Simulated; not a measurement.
## SiC (P6_3mc): B_i (void), q = −1

How does the lattice of SiC (P6_3mc) respond to B_i (void) at charge −1, and which states lie at the filling edge? The model is a cell of 108 host atoms with 1 B put in.

Method: plane-wave PAW DFT, r2SCAN; relaxation and single points of a defect supercell at fixed charge in a uniform background.

**1. Starting point**

The cell holds 109 atoms: 54 Si, 54 C and 1 B. Its edges and angles: a = 9.236 Å, b = 9.236 Å, c = 15.108 Å, α = 90.0°, β = 90.0°, γ = 120.0°. It derives from SiC (space group P6_3mc). Nearest the centre at fractional (0.111, 0.222, 0.437): B109 at 0.00 Å, Si5 at 2.01 Å, Si53 at 2.01 Å, Si17 at 2.01 Å, C8 at 2.01 Å, C56 at 2.01 Å, C20 at 2.01 Å, Si74 at 2.37 Å. The cell carries charge −1.

Known beforehand: the electronic dielectric constant, (7.09, 7.09, 7.35), and the static one, (10.43, 10.43, 10.95), computed on the host (DFPT, PBEsol, on the r2SCAN cell), and a cell off the functional's own equilibrium shifts the ionic part.

The cell's shortest repeat is 9.2 Å.

**2. Relaxing the atoms, r2SCAN**

Random displacements of about 0.05 Å break the site symmetry at the start, so that the relaxation can reach a distorted minimum if there is one. Forces are taken at one point at (¼, ¼, ¼). The cell holds 1 electron more than the neutral one, with a uniform background that keeps it neutral on the whole.

The input, qm1.relax/input.yaml:

```yaml
crystal:
  lattice:
    - [9.23599493, 0.0, 0.0]
    - [-4.61799746, 7.99860624, 0.0]
    - [0.0, 0.0, 15.1078644]
  atoms:
    - { symbol: Si, position: [0.11111111, 0.22222222, 0.8329854] }
    - { symbol: Si, position: [0.22222222, 0.11111111, 0.3329854] }
    - { symbol: Si, position: [0.22222222, 0.11111111, 0.66650102] }
    - { symbol: Si, position: [0.11111111, 0.22222222, 0.16650102] }
    - { symbol: Si, position: [0.0, 0.0, 0.49972248] }
[... 2 atom lines left out ...]
    - { symbol: C, position: [0.0, 0.0, 0.37436694] }
    - { symbol: C, position: [0.11111111, 0.22222222, 0.70799668] }
    - { symbol: C, position: [0.22222222, 0.11111111, 0.20799668] }
    - { symbol: C, position: [0.22222222, 0.11111111, 0.54152848] }
[... 2 atom lines left out ...]
    - { symbol: Si, position: [0.22222222, 0.44444444, 0.3329854] }
    - { symbol: Si, position: [0.22222222, 0.44444444, 0.66650102] }
[... 1 atom line left out ...]
    - { symbol: Si, position: [0.0, 0.33333333, 0.49972248] }
[... 2 atom lines left out ...]
    - { symbol: C, position: [0.0, 0.33333333, 0.37436694] }
[... 1 atom line left out ...]
    - { symbol: C, position: [0.22222222, 0.44444444, 0.20799668] }
    - { symbol: C, position: [0.22222222, 0.44444444, 0.54152848] }
[... 2 atom lines left out ...]
    - { symbol: Si, position: [0.22222222, 0.77777778, 0.3329854] }
[... 2 atom lines left out ...]
    - { symbol: Si, position: [0.0, 0.66666667, 0.49972248] }
[... 2 atom lines left out ...]
    - { symbol: C, position: [0.0, 0.66666667, 0.37436694] }
[... 2 atom lines left out ...]
    - { symbol: C, position: [0.22222222, 0.77777778, 0.54152848] }
[... 2 atom lines left out ...]
    - { symbol: Si, position: [0.55555556, 0.11111111, 0.3329854] }
[... 2 atom lines left out ...]
    - { symbol: Si, position: [0.33333333, 0.0, 0.49972248] }
[... 2 atom lines left out ...]
    - { symbol: C, position: [0.33333333, 0.0, 0.37436694] }
[... 2 atom lines left out ...]
    - { symbol: C, position: [0.55555556, 0.11111111, 0.54152848] }
[... 2 atom lines left out ...]
    - { symbol: Si, position: [0.55555556, 0.44444444, 0.3329854] }
[... 2 atom lines left out ...]
    - { symbol: Si, position: [0.33333333, 0.33333333, 0.49972248] }
[... 2 atom lines left out ...]
    - { symbol: C, position: [0.33333333, 0.33333333, 0.37436694] }
[... 2 atom lines left out ...]
    - { symbol: C, position: [0.55555556, 0.44444444, 0.54152848] }
[... 2 atom lines left out ...]
    - { symbol: Si, position: [0.55555556, 0.77777778, 0.3329854] }
[... 2 atom lines left out ...]
    - { symbol: Si, position: [0.33333333, 0.66666667, 0.49972248] }
[... 2 atom lines left out ...]
    - { symbol: C, position: [0.33333333, 0.66666667, 0.37436694] }
[... 2 atom lines left out ...]
    - { symbol: C, position: [0.55555556, 0.77777778, 0.54152848] }
[... 2 atom lines left out ...]
    - { symbol: Si, position: [0.88888889, 0.11111111, 0.3329854] }
    - { symbol: Si, position: [0.88888889, 0.11111111, 0.66650102] }
[... 1 atom line left out ...]
    - { symbol: Si, position: [0.66666667, 0.0, 0.49972248] }
[... 2 atom lines left out ...]
    - { symbol: C, position: [0.66666667, 0.0, 0.37436694] }
[... 1 atom line left out ...]
    - { symbol: C, position: [0.88888889, 0.11111111, 0.20799668] }
    - { symbol: C, position: [0.88888889, 0.11111111, 0.54152848] }
[... 2 atom lines left out ...]
    - { symbol: Si, position: [0.88888889, 0.44444444, 0.3329854] }
[... 2 atom lines left out ...]
    - { symbol: Si, position: [0.66666667, 0.33333333, 0.49972248] }
[... 2 atom lines left out ...]
    - { symbol: C, position: [0.66666667, 0.33333333, 0.37436694] }
[... 2 atom lines left out ...]
    - { symbol: C, position: [0.88888889, 0.44444444, 0.54152848] }
[... 2 atom lines left out ...]
    - { symbol: Si, position: [0.88888889, 0.77777778, 0.3329854] }
[... 2 atom lines left out ...]
    - { symbol: Si, position: [0.66666667, 0.66666667, 0.49972248] }
[... 2 atom lines left out ...]
    - { symbol: C, position: [0.66666667, 0.66666667, 0.37436694] }
[... 2 atom lines left out ...]
    - { symbol: C, position: [0.88888889, 0.77777778, 0.54152848] }
[... 1 atom line left out ...]
    - { symbol: B, position: [0.111111, 0.222222, 0.437048] }
  host:
    repeats: [3, 3, 1]
    atoms:
      - { symbol: Si, position: [0.33333333, 0.66666667, 0.8329854] }
      - { symbol: Si, position: [0.66666667, 0.33333333, 0.3329854] }
      # ... 10 more atoms of the perfect host
total_charge: -1
basis:
  ecutwfc: 500
  xc_grid: 2
hamiltonian:
  xc: r2scan
  pseudopotentials: { kind: paw, paw: { folder: soft_1 } }
kpoints:
  mp_grid: { grid: [1, 1, 1], shift: [0.25, 0.25, 0.25] }
scf:
  occupations: { method: fixed }
  max_iter: 80
output:
  forces: true
  charged_corrections:
    epsilon: [7.09, 7.09, 7.35]
    static_epsilon: [10.43, 10.43, 10.95]
    defect_position: [0.111111, 0.222222, 0.437048]
relax:
  f_tol: 0.02
  max_steps: 80
  random_displacement: { amplitude: 0.05, seed: 580 }
checkpoint:
  write: "../qm1.relax.run"
  compress: false
  write_wavefunctions: true
  write_every: 100000
```

Run with:

```bash
$ dft run input.yaml --threads 4 --pin off --max-ram 15073MiB --backend cpu --events-out ev --progress --plain --runs-dir out
```

Numbers of over 12 decimals in the logs are rounded to 6 here.

What it wrote:

```text
[... repeated set-up lines and file paths are left out, and long positions are rounded to six places ...]
Engine: dft, aarch64-unknown-linux-gnu
Pseudopotentials: kind: paw
Pseudopotential: Si, paw, valence charge 4, recommended cutoff 500 eV (meta_gga), soft_1/Si.paw
Pseudopotential: C, paw, valence charge 4, recommended cutoff 500 eV (meta_gga), soft_1/C.paw
Pseudopotential: B, paw, valence charge 3, recommended cutoff 500 eV (meta_gga), soft_1/B.paw
Functional definition: r2SCAN
  parameter k0 = 0.174
  parameter k1 = 0.065
  parameter a1 = 4.9479
  exchange = r2scan_x(k0 = k0, k1 = k1, a1 = a1)
  correlation = r2scan_c
Crystal: 109 atoms, lattice volume = 1116.095 Å³
Basis set: ecut = 500 eV, 28399 PW (Γ), exchange–correlation on 144×144×240 points (8 copies of the dense FFT grid, shifted against one another)
Bands: 327, of which v1, the nominal top of the filled ones, is band 218 counted from 1 (217 counted from 0)
Symmetry: 1 space group operations
k-points: 1
Non-local potential: Si, projectors of the file, l = 0: 2, l = 1: 2, l = 2: 1
Non-local potential: C, projectors of the file, l = 0: 2, l = 1: 2, l = 2: 1
Non-local potential: B, projectors of the file, l = 0: 2, l = 1: 2, l = 2: 1
PAW form: soft (Blöchl's): semilocal exchange-correlation on the pseudo side does not see the compensation charge
PAW frozen core: Si, regenerated for the run's functional (the file was generated under x = pbe(κ = 0.804, μ = 0.219515), c = pbe(β = 0.066725))
PAW frozen core: C, regenerated for the run's functional (the file was generated under x = pbe(κ = 0.804, μ = 0.219515), c = pbe(β = 0.066725))
PAW frozen core: B, regenerated for the run's functional (the file was generated under x = pbe(κ = 0.804, μ = 0.219515), c = pbe(β = 0.066725))
PAW one-centre angular grid: Si, 302 points (default); XC on 160 Gauss nodes
PAW one-centre angular grid: C, 302 points (default); XC on 219 of its mesh's 2255 points in the sphere
PAW one-centre angular grid: B, 302 points (default); XC on 223 of its mesh's 2233 points in the sphere
Initial density: superposition of atomic densities (chi_scale 0.1, normalization cell, long waves kept (reshape's long-wave potential 0.08 eV rms))
Initial wavefunctions: pseudopotential atomic-orbital guess
Functional: x = r2scan, c = r2scan; τ floored in thin density (d = 2e-4 eV/Å³)
SCF iter   1: F=—  HF=-48324.277210 eV  |F-HF|=—  |Δ(HF+E_count)|=         —  Δρ=1.31e-1  dr2=2.36e2  dr2_τ=2.73e1  ethr=3.10e-3  ⟨swp⟩=5.0  Hψ=1128  notcnv=0  defer=103
preconditioner: auto → Resta (q_TF=auto, 2.333 Å⁻¹)  ε∞=3.9  [insulator: Δε(μ)=0.241 eV  Ē_g=13.619 eV  n_scr=244 (ndim 8)  ℏωp=23.2 eV  f_vac=0.000  ε∞_Penn≈3.9]
SCF iter   2: F=—  HF=-48266.622494 eV  |F-HF|=—  |Δ(HF+E_count)|=    5.77e1  Δρ=4.83e-2  dr2=2.51e1  dr2_τ=2.67e0  ethr=3.10e-3  ⟨swp⟩=3.0  Hψ=685  notcnv=0  defer=104
SCF iter   3: F=—  HF=-48268.219852 eV  |F-HF|=—  |Δ(HF+E_count)|=    1.60e0  Δρ=2.01e-2  dr2=5.39e0  dr2_τ=1.53e-1  ethr=3.10e-3  ⟨swp⟩=3.0  Hψ=511  notcnv=0  defer=105
SCF iter   4: F=—  HF=-48268.695290 eV  |F-HF|=—  |Δ(HF+E_count)|=   4.75e-1  Δρ=8.84e-3  dr2=3.21e0  dr2_τ=7.90e-2  ethr=1.24e-3  ⟨swp⟩=4.0  Hψ=507  notcnv=0  defer=107
SCF iter   5: F=—  HF=-48268.468090 eV  |F-HF|=—  |Δ(HF+E_count)|=   2.27e-1  Δρ=2.25e-3  dr2=4.98e-1  dr2_τ=4.07e-3  ethr=7.35e-4  ⟨swp⟩=3.0  Hψ=341  notcnv=0  defer=107
SCF iter   6: F=—  HF=-48268.425546 eV  |F-HF|=—  |Δ(HF+E_count)|=   4.25e-2  Δρ=1.37e-3  dr2=3.51e-2  dr2_τ=8.62e-4  ethr=1.14e-4  ⟨swp⟩=3.0  Hψ=236  notcnv=0  defer=107
SCF iter   7: F=—  HF=-48268.427754 eV  |F-HF|=—  |Δ(HF+E_count)|=   2.21e-3  Δρ=5.87e-4  dr2=1.51e-2  dr2_τ=3.73e-4  ethr=8.05e-6  ⟨swp⟩=3.0  Hψ=450  notcnv=0  defer=107
SCF iter   8: F=—  HF=-48268.426585 eV  |F-HF|=—  |Δ(HF+E_count)|=   1.17e-3  Δρ=2.44e-4  dr2=3.02e-3  dr2_τ=2.42e-5  ethr=3.46e-6  ⟨swp⟩=2.0  Hψ=230  notcnv=0  defer=107
SCF iter   9: F=—  HF=-48268.425827 eV  |F-HF|=—  |Δ(HF+E_count)|=   7.58e-4  Δρ=9.22e-5  dr2=3.47e-4  dr2_τ=3.61e-6  ethr=6.92e-7  ⟨swp⟩=2.0  Hψ=329  notcnv=0  defer=107
SCF iter  10: F=—  HF=-48268.425789 eV  |F-HF|=—  |Δ(HF+E_count)|=   3.73e-5  Δρ=2.52e-5  dr2=1.15e-5  dr2_τ=7.71e-7  ethr=7.96e-8  ⟨swp⟩=2.0  Hψ=461  notcnv=0  defer=107
SCF iter  11: F=-48268.425788 eV  HF=-48268.425789 eV  |F-HF|=3.01e-7  |Δ(HF+E_count)|=   9.65e-7  Δρ=5.46e-6  dr2=5.41e-7  dr2_τ=1.41e-8  ethr=2.29e-9  ⟨swp⟩=4.0  Hψ=931  notcnv=0
SCF 1 converged in 11 iterations: F = -48268.425788 eV  dr2 = 5.41e-7
  greatest PAW one-centre occupation: 0.673 electrons in one spin orbital (limit 2), on the C atom at site 58 (counted from 0), in its partial waves of l = 0
relax step   1: F+E_penalty+E_count = -48268.42578822 eV  Δ(F+E_penalty+E_count) = +0.000e0 eV  max|allowed force component| = 3.215e0 eV/Å  Δτ_max = 0.0000 Å  (11 SCF iters, dr2 threshold 1.00e-5 eV, accepted)
[... the SCF cycles and remarks between the steps are left out from here to the last step ...]
relax step   2: F+E_penalty+E_count = -48271.92238688 eV  Δ(F+E_penalty+E_count) = -3.497e0 eV  max|allowed force component| = 3.459e0 eV/Å  Δτ_max = 0.1128 Å  (6 SCF iters, dr2 threshold 1.00e-4 eV, accepted)
relax step   3: F+E_penalty+E_count = -48273.48233466 eV  Δ(F+E_penalty+E_count) = -1.560e0 eV  max|allowed force component| = 1.952e0 eV/Å  Δτ_max = 0.1963 Å  (6 SCF iters, dr2 threshold 1.00e-4 eV, accepted)
relax step   4: F+E_penalty+E_count = -48273.73631851 eV  Δ(F+E_penalty+E_count) = -2.540e-1 eV  max|allowed force component| = 4.501e-1 eV/Å  Δτ_max = 0.1834 Å  (5 SCF iters, dr2 threshold 1.00e-4 eV, accepted)
relax step   5: F+E_penalty+E_count = -48273.75382059 eV  Δ(F+E_penalty+E_count) = -1.750e-2 eV  max|allowed force component| = 4.088e-1 eV/Å  Δτ_max = 0.0661 Å  (5 SCF iters, dr2 threshold 1.27e-5 eV, accepted)
relax step   6: F+E_penalty+E_count = -48273.78044590 eV  Δ(F+E_penalty+E_count) = -2.663e-2 eV  max|allowed force component| = 1.470e-1 eV/Å  Δτ_max = 0.0298 Å  (5 SCF iters, dr2 threshold 1.04e-5 eV, accepted)
relax step   7: F+E_penalty+E_count = -48273.79014790 eV  Δ(F+E_penalty+E_count) = -9.702e-3 eV  max|allowed force component| = 2.431e-2 eV/Å  Δτ_max = 0.0080 Å  (5 SCF iters, dr2 threshold 2.79e-6 eV, accepted)
SCF iter   1: F=—  HF=-48273.790964 eV  |F-HF|=—  |Δ(HF+E_count)|=         —  Δρ=1.73e-4  dr2=3.39e-4  dr2_τ=3.22e-4  ethr=7.98e-7  ⟨swp⟩=5.0  Hψ=625  notcnv=0  defer=107
SCF iter   2: F=—  HF=-48273.790960 eV  |F-HF|=—  |Δ(HF+E_count)|=   4.00e-6  Δρ=9.88e-5  dr2=1.01e-4  dr2_τ=7.79e-7  ethr=7.77e-8  ⟨swp⟩=2.0  Hψ=454  notcnv=0  defer=107
SCF iter   3: F=—  HF=-48273.790938 eV  |F-HF|=—  |Δ(HF+E_count)|=   2.17e-5  Δρ=1.67e-5  dr2=7.84e-6  dr2_τ=2.13e-7  ethr=2.32e-8  ⟨swp⟩=2.0  Hψ=424  notcnv=0  defer=105
SCF iter   4: F=—  HF=-48273.790503 eV  |F-HF|=—  |Δ(HF+E_count)|=   4.36e-4  Δρ=7.11e-6  dr2=8.39e-7  dr2_τ=1.76e-8  ethr=1.80e-9  ⟨swp⟩=2.0  Hψ=348  notcnv=0  defer=105
SCF iter   5: F=-48273.790503 eV  HF=-48273.790503 eV  |F-HF|=4.98e-9  |Δ(HF+E_count)|=   1.10e-7  Δρ=2.22e-6  dr2=6.62e-8  dr2_τ=2.14e-9  ethr=2.29e-11  ⟨swp⟩=3.0  Hψ=1153  notcnv=0
SCF 8 converged in 5 iterations: F = -48273.790503 eV  dr2 = 6.62e-8
relax step   8: F+E_penalty+E_count = -48273.79050264 eV  Δ(F+E_penalty+E_count) = -3.547e-4 eV  max|allowed force component| = 1.586e-2 eV/Å  Δτ_max = 0.0019 Å  (5 SCF iters, accepted)
NSCF: frozen V_eff on 1 k-points
the band table was solved once a step of the walk had ended and its energy, with any forces and stress, was formed, with the checks that follow a solve (1742 applications of the Hamiltonian). They found nothing against the state; [...]
iter 1 solved again at ethr=1.52e-11 eV; its pass at ethr=3.10e-3 eV (dr2=6.62e-8 eV) is discarded
SCF iter   1: F=—  HF=-48273.790503 eV  |F-HF|=—  |Δ(HF+E_count)|=         —  Δρ=2.22e-6  dr2=6.63e-8  dr2_τ=2.14e-9  ethr=1.52e-11  ⟨swp⟩=1.0  Hψ=911  notcnv=0
SCF iter   2: F=-48273.790503 eV  HF=-48273.790503 eV  |F-HF|=1.00e-8  |Δ(HF+E_count)|=   1.13e-8  Δρ=1.33e-6  dr2=1.51e-8  dr2_τ=3.63e-10  ethr=1.52e-11  ⟨swp⟩=3.0  Hψ=713  notcnv=0
SCF 9 converged in 2 iterations: F = -48273.790503 eV  dr2 = 1.51e-8
NSCF: frozen V_eff on 1 k-points
the band table was solved once a step of the walk had ended and its energy, with any forces and stress, was formed, with the checks that follow a solve (1056 applications of the Hamiltonian). They found nothing against the state; [...]
SCF converged after 2 iterations
Free energy (F): -48273.790503 eV
Harris-Foulkes:  -48273.790503 eV  (|F-HF|=1.00e-8)
Internal energy: -48273.790503 eV  (E = F + TS)
E sigma→0 (E₀):  -48273.790503 eV
Fermi energy:    12.061228 eV
--- Per-component energies (eV) ---
  E_band       = 1409.182933
  E_kinetic    = 7287.521929
  E_local      = -5145.472433  (includes V_loc(G=0)·N_el)
  E_nonlocal   = 2389.020060
  E_hartree    = 1755.552636
  E_xc         = -5523.432674
  E_vxc        = -6424.946622  (∫ρ·V_xc dr)
  E_paw        = -33554.439285  (= ΣΔE_a)
  E_vpaw       = -507.992301  (= ΣTr[D̂ρ^β])
  E_aug_tail   = 0.000799  (compensation charges beyond the density's cutoff)
  E_vtau       = 299.946044  (kinetic-family band-sum trace: ∫τ·v_τ [+ j·A + Jᵃ·Aᵃ] dr)
  E_ewald      = -15477.057916
  E_core_change = -5.483619  (= ΣΔE_core)
  E_smearing   = -0.000000  (= −TS)
  E_closure    = -0.000000  (closes the sum)
  E_deformation_potential = -18.203055  (in the stress; not in F)
  Σ components = -48273.790503   (vs F -48273.790503, Δ=0.00e0)
--- Forces (eV/Å), atoms counted from 1 ---
  atom   1  Si    -0.00060228     0.00124188    -0.00304370
  atom   2  Si    -0.00027094    -0.00348743    -0.00234285
  [... 2 atoms left out ...]
  atom   5  Si     0.00007920    -0.01588261     0.00215559
  [... 2 atoms left out ...]
  atom   8  C     -0.00308736     0.00480707     0.00421461
  [... 5 atoms left out ...]
  atom  14  Si     0.00327680    -0.00598341     0.00675990
  [... 2 atoms left out ...]
  atom  17  Si    -0.00196113     0.00202337    -0.00333463
  [... 2 atoms left out ...]
  atom  20  C     -0.00120698     0.00177463    -0.00265493
  [... 32 atoms left out ...]
  atom  53  Si     0.00591999     0.00406300    -0.00218807
  [... 2 atoms left out ...]
  atom  56  C     -0.00565386     0.00429236     0.00431896
  [... 17 atoms left out ...]
  atom  74  Si     0.00719124     0.00010856     0.00829307
  [... 34 atoms left out ...]
  atom 109  B      0.00500196    -0.00232343    -0.00009779
  max |Σ_I F_I| component: 3.10e-2 eV/Å
--- Charged-cell corrections in eV (Makov–Payne, q = -1.000 e, ε = [10.430, 10.430, 10.950]) ---
  F (periodic)     = -48273.790503  (uncorrected; the corrections below are reported, never added to it)
  E_corr1          = +0.166523  (monopole, q²α_M/2ε̄L, of the cell on which ε is isotropic)
  F Makov-Payne    = -48273.623980  (F + E_corr1; no measured alignment; for a localised charge, not one spread in a band: unchecked)
  no potential alignment in this run, which stands beside a crystal: run the host's input off dft write-host-input, and read the two finished runs by dft place-levels (neither reads a slab, a wire or a sheet, whose cell leaves a vacuum)
--- Band table (eV) ---
  k-point 0: bands = ["-7.0007", "-6.2638", "-6.0649", "-5.9203", [... 319 left out ...] "18.1764", "18.1953", "18.2163", "18.2687"]
--- Relaxed structure (8 steps of the walk, 8 accepted, 0 SCFs on fresh bases) ---
  F+E_penalty+E_count = -48273.79050264 eV   max|allowed force component| = 1.586e-2 eV/Å
  atoms:
    - { symbol: Si, position: [0.112742, 0.221425, 0.834140] }
    - { symbol: Si, position: [0.226637, 0.104241, 0.327119] }
    [... 2 atoms left out ...]
    - { symbol: Si, position: [0.003052, 0.010091, 0.502225] }
    [... 2 atoms left out ...]
    - { symbol: C, position: [0.001836, 0.010882, 0.374966] }
    [... 5 atoms left out ...]
    - { symbol: Si, position: [0.225858, 0.458246, 0.327427] }
    [... 2 atoms left out ...]
    - { symbol: Si, position: [0.003848, 0.328377, 0.502508] }
    [... 2 atoms left out ...]
    - { symbol: C, position: [0.002069, 0.329571, 0.375065] }
    [... 32 atoms left out ...]
    - { symbol: Si, position: [0.322808, 0.329443, 0.502351] }
    [... 2 atoms left out ...]
    - { symbol: C, position: [0.319650, 0.328946, 0.375151] }
    [... 17 atoms left out ...]
    - { symbol: Si, position: [0.873712, 0.105848, 0.327408] }
    [... 34 atoms left out ...]
    - { symbol: B, position: [0.108290, 0.223702, 0.404619] }
```

The job ended after 3.9 min (4 threads of Arm Neoverse V2, shared host; peak memory 3 GiB; 15 min of CPU time).

Relaxation path:

| step | energy less that of the first step (eV) | largest force component (eV/Å) |
| --- | --- | --- |
| 1 | 0.0000 | 3.2147 |
| 2 | -3.4966 | 3.4587 |
| 3 | -5.0565 | 1.9519 |
| 4 | -5.3105 | 0.4501 |
| 5 | -5.3280 | 0.4088 |
| 6 | -5.3547 | 0.1470 |
| 7 | -5.3644 | 0.0243 |
| 8 | -5.3647 | 0.0159 |

The atoms that moved most (Å, from the sites as typed, ahead of the random displacement, the mean shift of all atoms taken out):

| atom | dx | dy | dz | length |
| --- | --- | --- | --- | --- |
| B109 | -0.032 | 0.013 | -0.493 | 0.494 |
| Si74 | -0.115 | -0.041 | -0.087 | 0.150 |
| Si14 | -0.029 | 0.111 | -0.087 | 0.144 |
| Si2 | 0.073 | -0.054 | -0.092 | 0.129 |
| C56 | -0.105 | -0.034 | 0.009 | 0.111 |
| C8 | -0.033 | 0.088 | 0.006 | 0.094 |
| Si53 | -0.078 | -0.030 | 0.037 | 0.092 |
| Si5 | -0.018 | 0.082 | 0.035 | 0.091 |

The largest force component ends at 0.0159 eV/Å, within the tolerance of 0.02 eV/Å. The energy fell by 5.36 eV, counted from the randomly displaced start.

Neighbours of B109 at the end:

| atom | distance (Å) |
| --- | --- |
| C56 | 1.748 |
| C20 | 1.754 |
| C8 | 1.760 |
| Si14 | 2.209 |
| Si74 | 2.209 |
| Si17 | 2.233 |
| Si2 | 2.234 |
| Si5 | 2.257 |
| Si53 | 2.264 |

(Part 1 of 2 ends here.)

[Logs are printed without paths, hosts, clocks, repeated set-up lines and the standing remarks that a program may print on its own settings, such as how far it seeks lower states.]

[Hosts, paths, dates, database ids (printed as entryN), source tags and the programs' standing remarks are cut or masked in the printed files.]

[A defect's name tells the site on which it was built; relaxed atoms can leave that site.]

[For some hosts the program warned that the k-mesh of the response run may be too coarse for force constants and the static dielectric constant; such warnings are not shown here.]
